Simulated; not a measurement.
**H_O in SiO2 (P4_2/mnm), charge +2**

Wanted: the geometry of H_O at charge +2 in SiO2 (P4_2/mnm), and the states that it brings. We take a cell of 96 host atoms with 1 O taken out and 1 H put in.

Main program and level: unnamed code; plane-wave PAW DFT, r2SCAN; relaxation and single points of a defect supercell at fixed charge in a uniform background.

### 1. The structure

The cell holds 96 atoms: 32 Si, 63 O and 1 H. Its edges and angles: a = 9.926 Å, b = 9.926 Å, c = 11.836 Å, α = 53.4°, β = 53.4°, γ = 73.2°. It derives from SiO2 (space group P4_2/mnm). Nearest the centre at fractional (0.528, 0.722, 0.375): H81 at 0.00 Å, Si74 at 1.76 Å, Si85 at 1.76 Å, Si28 at 1.81 Å, O83 at 2.30 Å, O44 at 2.53 Å, O53 at 2.53 Å, O30 at 2.53 Å. The cell carries charge +2.

The host's dielectric constants go in as inputs: (3.41, 3.41, 3.58) for the electrons alone, (11.60, 11.60, 9.01) with the ions, computed on the host (DFPT, PBEsol, on the r2SCAN cell), and a cell off the functional's own equilibrium shifts the ionic part.

The cell's shortest repeat is 9.9 Å.

The total moment is held at 1 μB.

### 2. Geometry, r2SCAN

Each atom starts 0.05 Å or so off its site in a random direction: a symmetric start keeps its symmetry, and would miss off-centre moves and Jahn–Teller distortions. Forces are taken at one point at (¼, ¼, ¼). The cell holds 2 electrons fewer than the neutral one, with a uniform background that keeps it neutral on the whole. The electron count is odd, so at least one spin is unpaired; this run locks the moment at 1 μB.

Input file qp2_M1.relax/input.yaml:

```yaml
crystal:
  lattice:
    - [0.0, 4.18479536, 2.66840475]
    - [4.18479536, 0.0, 2.66840475]
    - [4.18479536, 4.18479536, 0.0]
  atoms:
    - { symbol: Si, position: [0.0, 0.0, 0.0] }
    - { symbol: Si, position: [0.5, 0.5, 0.5] }
    - { symbol: Si, position: [0.25, 0.25, 0.25] }
    - { symbol: Si, position: [0.75, 0.75, 0.75] }
    - { symbol: O, position: [0.0, 0.0, 0.30610335] }
    - { symbol: O, position: [0.5, 0.5, 0.80610335] }
    - { symbol: O, position: [0.0, 0.0, 0.69389665] }
    - { symbol: O, position: [0.5, 0.5, 0.19389665] }
    - { symbol: O, position: [0.05610335, 0.44389665, 0.75] }
    - { symbol: O, position: [0.55610335, 0.94389665, 0.25] }
    - { symbol: O, position: [0.44389665, 0.05610335, 0.75] }
    - { symbol: O, position: [0.94389665, 0.55610335, 0.25] }
  supercell: [2, 2, 2]
  defects: [{ substitution: { at: 80, symbol: H } }]
total_charge: 2
basis:
  ecutwfc: 500
  xc_grid: 2
hamiltonian:
  xc: r2scan
  pseudopotentials: { kind: paw, paw: { folder: soft_1 } }
kpoints:
  mp_grid: { grid: [1, 1, 1], shift: [0.25, 0.25, 0.25] }
magnetization:
  spin_polarized: true
  initial_magnetization: 1
  spin_locking: { lock_magnetization: hard }
scf:
  occupations: { method: fixed }
  max_iter: 60
output:
  forces: true
  charged_corrections: { epsilon: [3.41, 3.41, 3.58], static_epsilon: [11.6, 11.6, 9.01] }
relax:
  f_tol: 0.02
  max_steps: 80
  random_displacement: { amplitude: 0.05, seed: 787 }
checkpoint:
  write: "../qp2_M1.relax.run"
  compress: false
  write_wavefunctions: true
  write_every: 100000
```

Launch:

```sh
dft run input.yaml --threads 8 --pin off --max-ram 22609MiB --backend cpu --events-out ev --progress --plain --runs-dir out
```

Numbers of over 12 decimals in the logs are rounded to 6 here.

What it wrote:

```text
[... repeated set-up lines and file paths are left out, and long positions are rounded to six places ...]
Warning: This run holds its total moment fixed (magnetization.spin_locking.lock_magnetization: hard) and mixes its density by anderson or broyden (scf.mixing.algorithm, typed or taken by auto). [...]
Engine: dft, aarch64-unknown-linux-gnu
Pseudopotentials: kind: paw
Pseudopotential: Si, paw, valence charge 4, recommended cutoff 500 eV (meta_gga), soft_1/Si.paw
Pseudopotential: O, paw, valence charge 6, recommended cutoff 500 eV (meta_gga), soft_1/O.paw
Pseudopotential: H, paw, valence charge 1, recommended cutoff 500 eV (meta_gga), soft_1/H.paw
Functional definition: r2SCAN
  parameter k0 = 0.174
  parameter k1 = 0.065
  parameter a1 = 4.9479
  exchange = r2scan_x(k0 = k0, k1 = k1, a1 = a1)
  correlation = r2scan_c
Crystal: 96 atoms, lattice volume = 747.688 Å³
Basis set: ecut = 500 eV, 18959 PW (Γ), exchange–correlation on 150×150×180 points (8 copies of the dense FFT grid, shifted against one another)
Bands: 349, of which v1, the nominal top of the filled ones, is band 253 counted from 1 (252 counted from 0)
Symmetry: 1 space group operations
k-points: 1
Non-local potential: Si, projectors of the file, l = 0: 2, l = 1: 2, l = 2: 1
Non-local potential: O, projectors of the file, l = 0: 2, l = 1: 2, l = 2: 1
Non-local potential: H, projectors of the file, l = 0: 2, l = 1: 1
PAW form: soft (Blöchl's): semilocal exchange-correlation on the pseudo side does not see the compensation charge
PAW frozen core: Si, regenerated for the run's functional (the file was generated under x = pbe(κ = 0.804, μ = 0.219515), c = pbe(β = 0.066725))
PAW frozen core: O, regenerated for the run's functional (the file was generated under x = pbe(κ = 0.804, μ = 0.219515), c = pbe(β = 0.066725))
PAW one-centre angular grid: Si, 302 points (default); XC on 160 Gauss nodes
PAW one-centre angular grid: O, 302 points (default); XC on 160 Gauss nodes
PAW one-centre angular grid: H, 302 points (default); XC on 160 Gauss nodes
Initial density: superposition of atomic densities (chi_scale 0.1, normalization cell, long waves kept (reshape's long-wave potential 0.25 eV rms))
Starting moments: Σ|m| = 1 μB on 96 of 96 sites
Initial wavefunctions: pseudopotential atomic-orbital guess
Functional: x = r2scan, c = r2scan; τ floored in thin density (d = 2e-4 eV/Å³)
SCF iter   1: F=—  HF=-56433.346944 eV  |F-HF|=—  |Δ(HF+E_count)|=         —  Δρ=7.70e-2 (↑7.70e-2 ↓7.54e-2)  dr2=1.44e2  dr2_τ=4.45e0  dr2_m=2.27e-2  M=1.000 μB ∫|m|=1.010 μB  β_m=1.20  ethr=3.10e-3  ⟨swp⟩=5.0  Hψ=2262  notcnv=0  defer=186
preconditioner: auto → Resta (q_TF=auto, 2.556 Å⁻¹)  ε∞=3.2  [insulator: Δε(μ)=0.410 eV  Ē_g=20.811 eV  n_scr=200 (ndim 8)  ℏωp=30.5 eV  f_vac=0.000  ε∞_Penn≈3.2]
spin=Collinear: Resta preconditioning applied to the charge; magnetization (m = ρ↑ − ρ↓) channel mixes plain (no charge-response kernel on spin).
SCF iter   2: F=—  HF=-56412.143424 eV  |F-HF|=—  |Δ(HF+E_count)|=    2.12e1  Δρ=4.08e-2 (↑4.08e-2 ↓4.07e-2)  dr2=4.14e1  dr2_τ=4.51e-1  dr2_m=2.87e-4  M=1.000 μB ∫|m|=1.172 μB  β_m=1.20  ethr=3.10e-3  ⟨swp⟩=3.0  Hψ=1218  notcnv=0  defer=189  κ⁻¹=1.0e0(r=1)
SCF iter   3: F=—  HF=-56410.328814 eV  |F-HF|=—  |Δ(HF+E_count)|=    1.81e0  Δρ=1.91e-2 (↑1.91e-2 ↓1.90e-2)  dr2=4.65e0  dr2_τ=9.62e-2  dr2_m=1.34e-4  M=1.000 μB ∫|m|=1.204 μB  β_m=1.20  ethr=3.10e-3  ⟨swp⟩=3.0  Hψ=1024  notcnv=0  defer=189  κ⁻¹=5.3e-2(r=2)
SCF iter   4: F=—  HF=-56411.076120 eV  |F-HF|=—  |Δ(HF+E_count)|=   7.47e-1  Δρ=1.22e-2 (↑1.21e-2 ↓1.22e-2)  dr2=1.50e0  dr2_τ=4.46e-2  dr2_m=1.85e-5  M=1.000 μB ∫|m|=1.198 μB  β_m=1.20  ethr=9.21e-4  ⟨swp⟩=2.0  Hψ=718  notcnv=0  defer=189  κ⁻¹=6.2e-3(r=3)
SCF iter   5: F=—  HF=-56411.416044 eV  |F-HF|=—  |Δ(HF+E_count)|=   3.40e-1  Δρ=1.10e-3 (↑1.08e-3 ↓1.10e-3)  dr2=1.53e-2  dr2_τ=7.56e-4  dr2_m=4.47e-5  M=1.000 μB ∫|m|=1.199 μB  β_m=1.20  ethr=2.96e-4  ⟨swp⟩=2.0  Hψ=896  notcnv=0  defer=189  κ⁻¹=4.4e-5(r=4)
SCF iter   6: F=—  HF=-56411.420383 eV  |F-HF|=—  |Δ(HF+E_count)|=   4.34e-3  Δρ=6.56e-4 (↑6.56e-4 ↓6.50e-4)  dr2=5.15e-3  dr2_τ=2.40e-4  dr2_m=7.26e-6  M=1.000 μB ∫|m|=1.201 μB  β_m=1.20  ethr=3.03e-6  ⟨swp⟩=2.0  Hψ=1020  notcnv=0  defer=189  κ⁻¹=2.5e-5(r=5)
SCF iter   7: F=—  HF=-56411.420545 eV  |F-HF|=—  |Δ(HF+E_count)|=   1.62e-4  Δρ=1.76e-4 (↑1.70e-4 ↓1.76e-4)  dr2=4.72e-4  dr2_τ=1.55e-5  dr2_m=5.03e-6  M=1.000 μB ∫|m|=1.200 μB  β_m=1.20  ethr=1.02e-6  ⟨swp⟩=2.0  Hψ=1081  notcnv=0  defer=189  κ⁻¹=4.8e-6(r=6)
SCF iter   8: F=—  HF=-56411.420698 eV  |F-HF|=—  |Δ(HF+E_count)|=   1.53e-4  Δρ=6.51e-5 (↑6.51e-5 ↓6.35e-5)  dr2=9.72e-5  dr2_τ=1.42e-6  dr2_m=5.12e-7  M=1.000 μB ∫|m|=1.200 μB  β_m=1.20  ethr=9.34e-8  ⟨swp⟩=3.0  Hψ=1100  notcnv=0  defer=189  κ⁻¹=1.1e-6(r=7)
SCF iter   9: F=—  HF=-56411.420698 eV  |F-HF|=—  |Δ(HF+E_count)|=   5.23e-7  Δρ=3.42e-5 (↑3.32e-5 ↓3.42e-5)  dr2=2.02e-5  dr2_τ=4.03e-7  dr2_m=1.58e-7  M=1.000 μB ∫|m|=1.200 μB  β_m=1.20  ethr=1.93e-8  ⟨swp⟩=3.0  Hψ=1100  notcnv=0  defer=189  κ⁻¹=1.5e-7(r=8)
SCF iter  10: F=—  HF=-56411.420690 eV  |F-HF|=—  |Δ(HF+E_count)|=   7.44e-6  Δρ=1.59e-5 (↑1.59e-5 ↓1.51e-5)  dr2=3.83e-6  dr2_τ=1.01e-7  dr2_m=5.11e-8  M=1.000 μB ∫|m|=1.200 μB  β_m=1.20  ethr=1.98e-9  ⟨swp⟩=3.0  Hψ=1711  notcnv=0  κ⁻¹=1.2e-7(r=8)
SCF iter  11: F=-56411.420689 eV  HF=-56411.420689 eV  |F-HF|=1.44e-7  |Δ(HF+E_count)|=   1.29e-6  Δρ=5.53e-6 (↑5.42e-6 ↓5.53e-6)  dr2=3.39e-7  dr2_τ=1.62e-8  dr2_m=6.31e-9  M=1.000 μB ∫|m|=1.200 μB  ethr=7.59e-10  ⟨swp⟩=3.0  Hψ=1564  notcnv=0
SCF 1 converged in 11 iterations: F = -56411.420689 eV  dr2 = 3.39e-7
  greatest PAW one-centre occupation: 0.870 electrons in one spin orbital (limit 2), on the O atom at site 94 (counted from 0), in its partial waves of l = 0
relax step   1: F+E_penalty+E_count = -56411.42068908 eV  Δ(F+E_penalty+E_count) = +0.000e0 eV  max|allowed force component| = 4.030e0 eV/Å  Δτ_max = 0.0000 Å  (11 SCF iters, dr2 threshold 1.00e-5 eV, accepted)
[... the SCF cycles and remarks between the steps are left out from here to the last step ...]
relax step   2: F+E_penalty+E_count = -56414.23223676 eV  Δ(F+E_penalty+E_count) = -2.812e0 eV  max|allowed force component| = 2.292e0 eV/Å  Δτ_max = 0.0931 Å  (7 SCF iters, dr2 threshold 1.00e-4 eV, accepted)
relax step   3: F+E_penalty+E_count = -56415.77851690 eV  Δ(F+E_penalty+E_count) = -1.546e0 eV  max|allowed force component| = 6.573e-1 eV/Å  Δτ_max = 0.0999 Å  (7 SCF iters, dr2 threshold 1.00e-4 eV, accepted)
relax step   4: F+E_penalty+E_count = -56415.88559955 eV  Δ(F+E_penalty+E_count) = -1.071e-1 eV  max|allowed force component| = 3.640e-1 eV/Å  Δτ_max = 0.0573 Å  (7 SCF iters, dr2 threshold 3.55e-5 eV, accepted)
relax step   5: F+E_penalty+E_count = -56415.92448900 eV  Δ(F+E_penalty+E_count) = -3.889e-2 eV  max|allowed force component| = 1.982e-1 eV/Å  Δτ_max = 0.0477 Å  (7 SCF iters, dr2 threshold 1.09e-5 eV, accepted)
relax step   6: F+E_penalty+E_count = -56415.92842812 eV  Δ(F+E_penalty+E_count) = -3.939e-3 eV  max|allowed force component| = 6.377e-2 eV/Å  Δτ_max = 0.0242 Å  (5 SCF iters, dr2 threshold 1.16e-5 eV, accepted)
relax step   7: F+E_penalty+E_count = -56415.92910298 eV  Δ(F+E_penalty+E_count) = -6.749e-4 eV  max|allowed force component| = 9.215e-3 eV/Å  Δτ_max = 0.0109 Å  (6 SCF iters, dr2 threshold 4.21e-7 eV, accepted)
iter 1 solved again at ethr=1.25e-11 eV; its pass at ethr=3.10e-3 eV (dr2=6.30e-8 eV) is discarded
SCF iter   1: F=—  HF=-56415.929103 eV  |F-HF|=—  |Δ(HF+E_count)|=         —  Δρ=2.03e-6 (↑2.03e-6 ↓1.96e-6)  dr2=6.29e-8  dr2_τ=1.23e-9  dr2_m=3.89e-10  M=1.000 μB ∫|m|=1.205 μB  β_m=1.20  ethr=1.25e-11  ⟨swp⟩=1.0  Hψ=1568  notcnv=0  defer=185
SCF iter   2: F=-56415.929103 eV  HF=-56415.929103 eV  |F-HF|=1.93e-8  |Δ(HF+E_count)|=   1.75e-8  Δρ=1.45e-6 (↑1.45e-6 ↓1.45e-6)  dr2=3.49e-8  dr2_τ=6.23e-10  dr2_m=7.65e-12  M=1.000 μB ∫|m|=1.205 μB  ethr=1.25e-11  ⟨swp⟩=3.0  Hψ=1229  notcnv=0
SCF 8 converged in 2 iterations: F = -56415.929103 eV  dr2 = 3.49e-8
relax step   8: F+E_penalty+E_count = -56415.92910299 eV  Δ(F+E_penalty+E_count) = -7.451e-9 eV  max|allowed force component| = 9.194e-3 eV/Å  Δτ_max = 0.0000 Å  (2 SCF iters, accepted)
NSCF: frozen V_eff on 1 k-points
the band table was solved once a step of the walk had ended and its energy, with any forces and stress, was formed, with the checks that follow a solve (3618 applications of the Hamiltonian). They found nothing against the state; [...]
iter 1 solved again at ethr=6.90e-12 eV; its pass at ethr=3.10e-3 eV (dr2=3.48e-8 eV) is discarded
SCF iter   1: F=—  HF=-56415.929103 eV  |F-HF|=—  |Δ(HF+E_count)|=         —  Δρ=1.45e-6 (↑1.45e-6 ↓1.44e-6)  dr2=3.48e-8  dr2_τ=6.23e-10  dr2_m=7.64e-12  M=1.000 μB ∫|m|=1.205 μB  β_m=1.20  ethr=6.90e-12  ⟨swp⟩=1.0  Hψ=1942  notcnv=0
SCF iter   2: F=-56415.929103 eV  HF=-56415.929103 eV  |F-HF|=1.24e-8  |Δ(HF+E_count)|=   9.77e-9  Δρ=1.08e-6 (↑1.08e-6 ↓1.08e-6)  dr2=2.05e-8  dr2_τ=3.49e-10  dr2_m=5.32e-13  M=1.000 μB ∫|m|=1.205 μB  ethr=6.88e-12  ⟨swp⟩=2.0  Hψ=1211  notcnv=0
SCF 9 converged in 2 iterations: F = -56415.929103 eV  dr2 = 2.05e-8
NSCF: frozen V_eff on 1 k-points
the band table was solved once a step of the walk had ended and its energy, with any forces and stress, was formed, with the checks that follow a solve (2249 applications of the Hamiltonian). They found nothing against the state; [...]
SCF converged after 2 iterations
Stability not checked: this state was not tested for a lower state beside it, because the mixer in use, unlike msr1, does not test its closes by its own steps (another_mixer; see scf.mixing.algorithm and scf.lower_state_search)
Magnetization: 1.0000 μB (253.0000 up, 252.0000 down)
Absolute magnetization: 1.2045 μB (∫|ρ↑−ρ↓|, with the PAW one-centre terms)
Spin contamination: 0.0004 ħ² per cell (⟨S²⟩ above its minimum at these occupations)
Per-site moments (μB) at R_I (Å): [(-0.000752397, 0.723832), (-0.000584743, 0.714443), (-0.000760477, 0.726676), [... 93 left out ...]
Free energy (F): -56415.929103 eV
Harris-Foulkes:  -56415.929103 eV  (|F-HF|=1.24e-8)
Internal energy: -56415.929103 eV  (E = F + TS)
E sigma→0 (E₀):  -56415.929103 eV
Fermi energy:    9.777920 (↑ 9.777920, ↓ 9.332277) eV
--- Per-component energies (eV) ---
  E_band       = 592.895071
  E_kinetic    = 12489.289062
  E_local      = -19394.817536  (includes V_loc(G=0)·N_el)
  E_nonlocal   = 3866.564074
  E_hartree    = 7171.489125
  E_xc         = -6265.399495
  E_vxc        = -8231.746554  (∫ρ·V_xc dr)
  E_paw        = -27027.681773  (= ΣΔE_a)
  E_vpaw       = -2969.084141  (= ΣTr[D̂ρ^β])
  E_aug_tail   = 0.019686  (compensation charges beyond the density's cutoff)
  E_vtau       = 489.690844  (kinetic-family band-sum trace: ∫τ·v_τ [+ j·A + Jᵃ·Aᵃ] dr)
  E_ewald      = -27250.934095
  E_core_change = -4.458150  (= ΣΔE_core)
  E_smearing   = -0.000000  (= −TS)
  E_closure    = -0.000000  (closes the sum)
  E_deformation_potential = 38.229157  (in the stress; not in F)
  Σ components = -56415.929103   (vs F -56415.929103, Δ=0.00e0)
--- Forces (eV/Å), atoms counted from 1 ---
  atom   1  Si    -0.00122701     0.00099275    -0.00149421
  atom   2  Si     0.00054111    -0.00078186    -0.00070149
  [... 25 atoms left out ...]
  atom  28  Si     0.00182992    -0.00243759     0.00049050
  [... 1 atom left out ...]
  atom  30  O      0.00078032     0.00282060     0.00301636
  [... 22 atoms left out ...]
  atom  53  O      0.00104714     0.00145377    -0.00277675
  [... 20 atoms left out ...]
  atom  74  Si     0.00075580    -0.00080847    -0.00578717
  [... 3 atoms left out ...]
  atom  78  O      0.00277619     0.00218635     0.00142575
  atom  79  O     -0.00214992    -0.00277774    -0.00160651
  atom  80  O     -0.00200139    -0.00253555     0.00143191
  atom  81  H      0.00868810    -0.00767118    -0.00030100
  [... 1 atom left out ...]
  atom  83  O     -0.00918506     0.00844373     0.00068436
  [... 1 atom left out ...]
  atom  85  Si     0.00063348    -0.00060249     0.00311800
  [... 11 atoms left out ...]
  max |Σ_I F_I| component: 8.95e-3 eV/Å
--- Charged-cell corrections in eV (Makov–Payne, q = +2.000 e, ε = [11.600, 11.600, 9.010]) ---
  F (periodic)     = -56415.929103  (uncorrected; the corrections below are reported, never added to it)
  E_corr1          = +0.859523  (monopole, q²α_M/2ε̄L, of the cell on which ε is isotropic)
  F Makov-Payne    = -56415.069580  (F + E_corr1; no measured alignment; for a localised charge, not one spread in a band: unchecked)
  no potential alignment in this run, which stands beside a crystal: run the host's input off dft write-host-input, and read the two finished runs by dft place-levels (neither reads a slab, a wire or a sheet, whose cell leaves a vacuum)
--- Band table (eV) ---
  k-point 0 ↑: bands = ["-13.4217", "-12.7490", "-12.5623", "-12.4724", [... 341 left out ...] "23.7943", "23.8279", "23.8573", "23.9010"]
  k-point 0 ↓: bands = ["-13.4010", "-12.7278", "-12.5427", "-12.4492", [... 341 left out ...] "23.8018", "23.8338", "23.8655", "23.9073"]
--- Relaxed structure (8 steps of the walk, 8 accepted, 0 SCFs on fresh bases) ---
  F+E_penalty+E_count = -56415.92910299 eV   max|allowed force component| = 9.194e-3 eV/Å
  atoms:
    - { symbol: Si, position: [0.000377, 0.000692, -0.001215] }
    - { symbol: Si, position: [0.247997, 0.255257, 0.247683] }
    [... 25 atoms left out ...]
    - { symbol: Si, position: [0.356887, 0.892830, 0.374496] }
    [... 1 atom left out ...]
    - { symbol: O, position: [0.254979, 0.751614, 0.400490] }
    [... 22 atoms left out ...]
    - { symbol: O, position: [0.498343, -0.005672, 0.157411] }
    [... 20 atoms left out ...]
    - { symbol: Si, position: [0.758304, 0.746675, 0.246824] }
    [... 3 atoms left out ...]
    - { symbol: O, position: [0.747089, 0.749509, 0.401951] }
    - { symbol: O, position: [0.500219, 0.502626, 0.347029] }
    - { symbol: O, position: [0.747126, 0.749392, 0.100286] }
    - { symbol: H, position: [0.538214, 0.711527, 0.374465] }
    [... 1 atom left out ...]
    - { symbol: O, position: [0.722313, 0.527398, 0.374500] }
    [... 1 atom left out ...]
    - { symbol: Si, position: [0.503062, 0.491379, 0.502167] }
    [... 11 atoms left out ...]
```

It took 3.2 min on 8 threads of Arm Neoverse V2, shared host; peak memory 4.2 GiB; 24 min of CPU time.

Relaxation path:

| step | energy less that of the first step (eV) | largest force component (eV/Å) |
| --- | --- | --- |
| 1 | 0.0000 | 4.0299 |
| 2 | -2.8115 | 2.2917 |
| 3 | -4.3578 | 0.6573 |
| 4 | -4.4649 | 0.3640 |
| 5 | -4.5038 | 0.1982 |
| 6 | -4.5077 | 0.0638 |
| 7 | -4.5084 | 0.0092 |
| 8 | -4.5084 | 0.0092 |

The atoms that moved most (Å, from the sites as typed, ahead of the random displacement, the mean shift of all atoms taken out):

| atom | dx | dy | dz | length |
| --- | --- | --- | --- | --- |
| Si28 | 0.149 | -0.149 | 0.000 | 0.211 |
| H81 | -0.088 | 0.087 | 0.000 | 0.124 |
| Si85 | -0.050 | 0.050 | -0.028 | 0.076 |
| Si74 | -0.050 | 0.050 | 0.028 | 0.076 |
| O11 | 0.049 | -0.049 | 0.000 | 0.069 |
| O53 | -0.007 | 0.029 | -0.038 | 0.048 |
| O44 | -0.029 | 0.007 | 0.038 | 0.048 |
| O30 | -0.004 | 0.027 | 0.037 | 0.046 |

The largest force component ends at 0.0092 eV/Å, within the tolerance of 0.02 eV/Å. The energy fell by 4.51 eV, counted from the randomly displaced start.

Neighbours of H81 at the end:

| atom | distance (Å) |
| --- | --- |
| Si74 | 1.747 |
| Si85 | 1.748 |
| Si28 | 2.146 |
| O83 | 2.179 |
| O80 | 2.438 |
| O89 | 2.439 |
| O79 | 2.439 |
| O78 | 2.439 |

(Part 1 of 2 ends here.)

[Logs are printed without paths, hosts, clocks, repeated set-up lines and the standing remarks that a program may print on its own settings, such as how far it seeks lower states.]

[Hosts, paths, dates, database ids (printed as entryN), source tags and the programs' standing remarks are cut or masked in the printed files.]

[A defect's name tells the site on which it was built; relaxed atoms can leave that site.]

[For some hosts the program warned that the k-mesh of the response run may be too coarse for force constants and the static dielectric constant; such warnings are not shown here.]
